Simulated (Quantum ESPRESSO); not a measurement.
# CrB2: magnetocrystalline anisotropy

Which axis do the moments of CrB2 prefer, and by how much?

Main program and level: Quantum ESPRESSO 7.5; PBE; plane waves with PseudoDojo 0.4.1 SR PBE standard potentials, then spin–orbit coupling on the fully relativistic files of the same set.

## (1) Starting point

It takes space group P6/mmm (No. 191, hexagonal). Conventional cell: a = 2.970 Å, b = 2.970 Å, c = 3.070 Å, α = 90.00°, β = 90.00°, γ = 120.00°. Cr has 12 B at 2.30 Å nearest. B has 3 B at 1.71 Å and 6 Cr at 2.30 Å nearest. Farther neighbours are not listed.

The cell comes from the Crystallography Open Database.

## (2) Collinear run on scalar-relativistic files

Input file pw.in:

```
&CONTROL
  calculation = 'scf'
  prefix = 'pwscf'
  outdir = './tmp'
  pseudo_dir = './pseudo'
  disk_io = 'low'
/
&SYSTEM
  ibrav = 0
  celldm(1) = 8
  nat = 3
  ntyp = 2
  ecutwfc = 70
  nbnd = 18
  occupations = 'smearing'
  smearing = 'fd'
  degauss = 0.00367493
  nspin = 2
  starting_magnetization(1) = 0.1786
  starting_magnetization(2) = 0
/
&ELECTRONS
  conv_thr = 6d-11
  electron_maxstep = 150
  mixing_beta = 0.3
/
ATOMIC_SPECIES
Cr     51.9961 Cr.upf
B      10.8100 B.upf
CELL_PARAMETERS alat
   0.7015608237673    0.0000000000000    0.0000000000000
  -0.3507804118837    0.6075694956730    0.0000000000000
   0.0000000000000    0.0000000000000    0.7251824003251
ATOMIC_POSITIONS crystal
Cr      0.0000000000    0.0000000000    0.0000000000
B       0.3333333333    0.6666666667    0.5000000000
B       0.6666666667    0.3333333333    0.5000000000
K_POINTS automatic
10 10 10 0 0 0
```

Launch:

```
$ OMP_NUM_THREADS=1 mpirun -n 2 pw.x -nk 2 -in pw.in > pw.out
```

What it wrote:

```text
Program PWSCF v.7.5 starts

     Message from routine setup:
     using ibrav=0 with symmetry is DISCOURAGED, use correct ibrav instead

     K-points division:     npool     =       2
     Subspace diagonalization in iterative solution of the eigenvalue problem:

     G-vector sticks info
     --------------------
     sticks:   dense  smooth     PW     G-vecs:    dense   smooth      PW
     Sum         595     595    187                12505    12505    2111

     Using Slab Decomposition

     bravais-lattice index     =            0
     lattice parameter (alat)  =       8.0000  a.u.
     unit-cell volume          =     158.2627 (a.u.)^3
     number of atoms/cell      =            3
     number of atomic types    =            2
     number of electrons       =        20.00
     number of Kohn-Sham states=           18
     kinetic-energy cutoff     =      70.0000  Ry
     charge density cutoff     =     280.0000  Ry
     scf convergence threshold =      6.0E-11
     mixing beta               =       0.3000
     number of iterations used =            8  plain     mixing
     Exchange-correlation= PBE
                           (   1   4   3   4   0   0   0)

     celldm(1)=   8.000000  celldm(2)=   0.000000  celldm(3)=   0.000000
     celldm(4)=   0.000000  celldm(5)=   0.000000  celldm(6)=   0.000000

     crystal axes: (cart. coord. in units of alat)
               a(1) = (   0.701561   0.000000   0.000000 )
               a(2) = (  -0.350780   0.607569   0.000000 )
               a(3) = (   0.000000   0.000000   0.725182 )

     reciprocal axes: (cart. coord. in units 2 pi/alat)
               b(1) = (  1.425393  0.822951 -0.000000 )
               b(2) = (  0.000000  1.645902  0.000000 )
               b(3) = (  0.000000 -0.000000  1.378963 )

     PseudoPot. # 1 for Cr read from file:
     Cr.upf
     Pseudo is Norm-conserving + core correction, Zval = 14.0
     Generated using ONCVPSP code by D. R. Hamann
     Using radial grid of 1638 points,  6 beta functions with:
                l(1) =   0
                l(2) =   0
                l(3) =   1
                l(4) =   1
                l(5) =   2
                l(6) =   2

     PseudoPot. # 2 for B  read from file:
     B.upf
     Pseudo is Norm-conserving + core correction, Zval =  3.0
     Generated using ONCVPSP code by D. R. Hamann
     Using radial grid of 1534 points,  4 beta functions with:
                l(1) =   0
                l(2) =   0
                l(3) =   1
                l(4) =   1

     atomic species   valence    mass     pseudopotential
     Cr               14.00    51.99610     Cr( 1.00)
     B                 3.00    10.81000     B ( 1.00)

     Starting magnetic structure
     atomic species   magnetization
     Cr              0.179
     B               0.000

     24 Sym. Ops., with inversion, found

   Cartesian axes

     site n.     atom                  positions (alat units)
         1        Cr     tau(   1) = (   0.0000000   0.0000000   0.0000000  )
         2        B      tau(   2) = (  -0.0000000   0.4050463   0.3625912  )
         3        B      tau(   3) = (   0.3507804   0.2025232   0.3625912  )

     number of k points=    84  Fermi-Dirac smearing, width (Ry)=  0.0037
                       cart. coord. in units 2pi/alat
        k(    1) = (   0.0000000   0.0000000   0.0000000), wk =   0.0010000
        k(    2) = (   0.0000000   0.0000000   0.1378963), wk =   0.0020000
        k(    3) = (   0.0000000   0.0000000   0.2757927), wk =   0.0020000
        k(    4) = (   0.0000000   0.0000000   0.4136890), wk =   0.0020000
        k(    5) = (   0.0000000   0.0000000   0.5515854), wk =   0.0020000
        [... 79 further k-points ...]

     Dense  grid:    12505 G-vectors     FFT dimensions: (  30,  30,  32)

     Generating pointlists ...
     new r_m :   0.2242 (alat units)  1.7940 (a.u.) for type    1
     new r_m :   0.1671 (alat units)  1.3367 (a.u.) for type    2

     Initial potential from superposition of free atoms

     starting charge      19.9981, renormalised to      20.0000
     Starting wfcs are   18 randomized atomic wfcs

     Self-consistent Calculation

     iteration #  1     ecut=    70.00 Ry     beta= 0.30
     Davidson diagonalization with overlap
     ethr =  1.00E-02,  avg # of iterations =  4.1

     total energy              =    -189.18198970 Ry
     estimated scf accuracy    <       2.38999715 Ry

     total magnetization       =     1.04 Bohr mag/cell
     absolute magnetization    =     1.10 Bohr mag/cell

     iteration #  2     ecut=    70.00 Ry     beta= 0.30
     Davidson diagonalization with overlap
     ethr =  1.00E-02,  avg # of iterations =  1.9

     total energy              =    -189.69926178 Ry
     estimated scf accuracy    <       0.80970449 Ry

     total magnetization       =     1.79 Bohr mag/cell
     absolute magnetization    =     2.10 Bohr mag/cell

     iteration #  3     ecut=    70.00 Ry     beta= 0.30
     Davidson diagonalization with overlap
     ethr =  4.05E-03,  avg # of iterations =  1.1

     total energy              =    -189.82921187 Ry
     estimated scf accuracy    <       0.02112377 Ry

     total magnetization       =     1.71 Bohr mag/cell
     absolute magnetization    =     1.85 Bohr mag/cell

     [... further iterations left out ...]

     iteration # 15     ecut=    70.00 Ry     beta= 0.30
     Davidson diagonalization with overlap
     ethr =  3.64E-11,  avg # of iterations =  2.0

     total energy              =    -189.83503094 Ry
     estimated scf accuracy    <          5.3E-09 Ry

     total magnetization       =     1.51 Bohr mag/cell
     absolute magnetization    =     1.65 Bohr mag/cell

     iteration # 16     ecut=    70.00 Ry     beta= 0.30
     Davidson diagonalization with overlap
     ethr =  2.63E-11,  avg # of iterations =  2.0

     total energy              =    -189.83503096 Ry
     estimated scf accuracy    <          1.7E-10 Ry

     total magnetization       =     1.51 Bohr mag/cell
     absolute magnetization    =     1.66 Bohr mag/cell

     iteration # 17     ecut=    70.00 Ry     beta= 0.30
     Davidson diagonalization with overlap
     ethr =  8.48E-13,  avg # of iterations =  2.4

     total energy              =    -189.83503096 Ry
     estimated scf accuracy    <          6.9E-11 Ry

     total magnetization       =     1.51 Bohr mag/cell
     absolute magnetization    =     1.66 Bohr mag/cell

     iteration # 18     ecut=    70.00 Ry     beta= 0.30
     Davidson diagonalization with overlap
     ethr =  3.45E-13,  avg # of iterations =  1.5

     Magnetic moment per site  (integrated on atomic sphere of radius R)
     atom   1 (R=0.224)  charge= 11.8009  magn=  1.4474
     atom   2 (R=0.167)  charge=  1.3372  magn= -0.0214
     atom   3 (R=0.167)  charge=  1.3372  magn= -0.0214

     End of self-consistent calculation

     Number of k-points >= 100: set verbosity='high' to print the bands.

     the Fermi energy is    16.5435 ev

!    total energy              =    -189.83503096 Ry
     estimated scf accuracy    <          1.2E-11 Ry
     smearing contrib. (-TS)   =      -0.00133357 Ry
     internal energy E=F+TS    =    -189.83369738 Ry

     The total energy is F=E-TS. E is the sum of the following terms:
     one-electron contribution =     -66.77964408 Ry
     hartree contribution      =      44.80419032 Ry
     xc contribution           =     -31.49225964 Ry
     ewald contribution        =    -136.36598398 Ry

     total magnetization       =     1.51 Bohr mag/cell
     absolute magnetization    =     1.66 Bohr mag/cell

     convergence has been achieved in  18 iterations

=------------------------------------------------------------------------------=
   JOB DONE.
=------------------------------------------------------------------------------=
```

The job ended after 51 s (2 MPI ranks of Arm Neoverse V1, shared host; peak memory 0.19 GiB; 1.7 min of CPU time).

Spin moment in the atom's sphere by atom:

```
atom  spin moment in the atom's sphere (μB)
 Cr1                                   1.45
  B2                                  -0.02
  B3                                  -0.02
```

Read from the output:

| Property | Result |
| --- | --- |
| smearing term TS | 0.01814 eV |
| magnetization | 1.507 μB |
| absolute magnetization | 1.655 μB |
| final state | ferromagnetic |

## (3) One pass along [001] on 13×13×13

Each pass runs in a folder of its own that holds a copy of a collinear save from that input. The collinear spin density is turned to the axis, and its potential is diagonalised once with spin–orbit coupling on fully relativistic PseudoDojo files; the sums over occupied states, with the smearing term, are then compared.

Input file pass.in:

```
&CONTROL
  calculation = 'nscf'
  prefix = 'pwscf'
  outdir = './tmp'
  pseudo_dir = './pseudo_fr'
  disk_io = 'low'
/
&SYSTEM
  ibrav = 0
  celldm(1) = 8
  nat = 3
  ntyp = 2
  ecutwfc = 70
  nbnd = 34
  occupations = 'smearing'
  smearing = 'fd'
  degauss = 0.00367493
  noncolin = .true.
  lspinorb = .true.
  lforcet = .true.
  starting_magnetization(1) = 0.1786
  angle1(1) = 0
  angle2(1) = 0
  starting_magnetization(2) = 0
  angle1(2) = 0
  angle2(2) = 0
/
&ELECTRONS
  conv_thr = 6d-11
  electron_maxstep = 150
  mixing_beta = 0.3
  startingpot = 'file'
  startingwfc = 'random'
  diago_thr_init = 1d-09
  diago_full_acc = .true.
/
ATOMIC_SPECIES
Cr     51.9961 Cr.upf
B      10.8100 B.upf
CELL_PARAMETERS alat
   0.7015608237673    0.0000000000000    0.0000000000000
  -0.3507804118837    0.6075694956730    0.0000000000000
   0.0000000000000    0.0000000000000    0.7251824003251
ATOMIC_POSITIONS crystal
Cr      0.0000000000    0.0000000000    0.0000000000
B       0.3333333333    0.6666666667    0.5000000000
B       0.6666666667    0.3333333333    0.5000000000
K_POINTS automatic
13 13 13 0 0 0
```

Launch:

```
$ OMP_NUM_THREADS=1 mpirun -n 2 pw.x -nk 2 -in pass.in > pass.out
```

What it wrote:

```text
[banner, memory and clock lines left out]
Program PWSCF v.7.5 starts

     Fixed quantization axis for GGA:     0.000000    0.000000    1.000000
     Message from routine setup:
     using ibrav=0 with symmetry is DISCOURAGED, use correct ibrav instead

     bravais-lattice index     =            0
     lattice parameter (alat)  =       8.0000  a.u.
     unit-cell volume          =     158.2627 (a.u.)^3
     number of atoms/cell      =            3
     number of atomic types    =            2
     number of electrons       =        20.00
     number of Kohn-Sham states=           34
     kinetic-energy cutoff     =      70.0000  Ry
     charge density cutoff     =     280.0000  Ry
     Exchange-correlation= PBE
                           (   1   4   3   4   0   0   0)
     Noncollinear calculation with spin-orbit

     [... lines left out ...]
     PseudoPot. # 1 for Cr read from file:
     Cr.upf
     Pseudo is Norm-conserving + core correction, Zval = 14.0

     PseudoPot. # 2 for B  read from file:
     B.upf
     Pseudo is Norm-conserving + core correction, Zval =  3.0

     atomic species   valence    mass     pseudopotential
     Cr               14.00    51.99610     Cr( 1.00)
     B                 3.00    10.81000     B ( 1.00)

     24 Sym. Ops., with inversion, found

   Cartesian axes

     site n.     atom                  positions (alat units)
         1        Cr     tau(   1) = (   0.0000000   0.0000000   0.0000000  )
         2        B      tau(   2) = (  -0.0000000   0.4050463   0.3625912  )
         3        B      tau(   3) = (   0.3507804   0.2025232   0.3625912  )

     number of k points=   147  Fermi-Dirac smearing, width (Ry)=  0.0037

     Number of k-points >= 100: set verbosity='high' to print them.

     Dense  grid:    12505 G-vectors     FFT dimensions: (  30,  30,  32)

     Generating pointlists ...
     new r_m :   0.2242 (alat units)  1.7940 (a.u.) for type    1
     new r_m :   0.1671 (alat units)  1.3367 (a.u.) for type    2
     Message from routine read_rhog:
     some spin components not found

 -----------
Spin angles Theta, Phi (degree) =   0.0000  0.0000
 -----------

     The potential is recalculated from file :
     [... lines left out ...]
     Starting wfcs are random

     Band Structure Calculation
     Davidson diagonalization with overlap

     ethr =  1.00E-09,  avg # of iterations = 41.4

     End of band structure calculation

     Number of k-points >= 100: set verbosity='high' to print the bands.

     the Fermi energy is    16.5539 ev
     (compare with:    16.5435 eV, computed in scf)
```

The job ended after 2.3 min (2 MPI ranks; peak memory 0.35 GiB; 4.4 min of CPU time).

## (4) One pass along [100] on 13×13×13

pass.in, as its differences from that of step 3:

```diff
@@ -21,6 +21,6 @@
   starting_magnetization(1) = 0.1786
-  angle1(1) = 0
+  angle1(1) = 90
   angle2(1) = 0
   starting_magnetization(2) = 0
-  angle1(2) = 0
+  angle1(2) = 90
   angle2(2) = 0
```

What it wrote:

```text
     [... lines left out ...]
Program PWSCF v.7.5 starts
     [... lines left out ...]
     number of atoms/cell      =            3
     [... lines left out ...]
     number of electrons       =        20.00
     number of Kohn-Sham states=           34
     kinetic-energy cutoff     =      70.0000  Ry
     charge density cutoff     =     280.0000  Ry
     [... lines left out ...]
     Noncollinear calculation with spin-orbit
     [... lines left out ...]
      8 Sym. Ops., with inversion, found
     [... lines left out ...]
     number of k points=   343  Fermi-Dirac smearing, width (Ry)=  0.0037
     [... lines left out ...]
Spin angles Theta, Phi (degree) =  90.0000  0.0000
     [... lines left out ...]
     the Fermi energy is    16.5542 ev
     (compare with:    16.5435 eV, computed in scf)
```

It took 5.2 min on 2 MPI ranks; peak memory 0.67 GiB.

## (5) The smearing term

The sum of energies times occupations is what pw.x prints as eband (for fewer than 100 k points). With Fermi–Dirac smearing the quantity to compare holds −TS as well, computed here from the energies and weights in the run's XML file (meV a cell, from the first axis, mesh 13×13×13):

```
 axis  plain sum      −TS  free energy
[001]     0.0000   0.0000       0.0000
[100]     0.2183  -0.0685       0.1498
```

## (6) Anisotropy

A pass yields neither state nor moment: for the force theorem these columns are the collinear run's. Anisotropy, by row:

```
          way      mesh   axis          state  energy less the first axis' (meV a primitive cell)  largest spin moment (μB)  CPU time (s)
force theorem  13x13x13  [001]  ferromagnetic                                                   0                     1.447         262.2
force theorem  13x13x13  [100]  ferromagnetic                                              0.1498                     1.447         604.7
```

## (7) What came out

```
state                                         : ferromagnetic
largest spin moment                           : 1.45 μB
easy axis of those tried, on this mesh        : not resolved
energy along [100] less [001] (force theorem) : 0.150 meV a primitive cell, 1.0 MJ/m³
```

On 13×13×13, leaving out the smearing term would shift a difference by 0.068 meV, against 0.15 meV for the largest. Differences this small usually change with the mesh, so the easy axis is taken as not resolved. One mesh cannot show that the size is converged, and with itinerant moments even the sign can change with the mesh. Shape anisotropy is not included. The moments were started parallel in the primitive cell; if the crystal orders otherwise, its anisotropy is another. The cutoff lies under the 94 Ry that these files are usually run at.

[Logs and program files are shortened in this print: banners, set-up blocks, solver, clock and traceback lines can be left out without a mark of their own.]

[Logs are printed without paths, hosts, clocks, repeated set-up lines and the standing remarks that a program may print on its own settings, such as how far it seeks lower states.]

[Hosts, paths, dates, database ids (printed as entryN), source tags and the programs' standing remarks are cut or masked in the printed files.]

[Where a cell is said to come from a database of computed structures, the database is the Materials Project.]
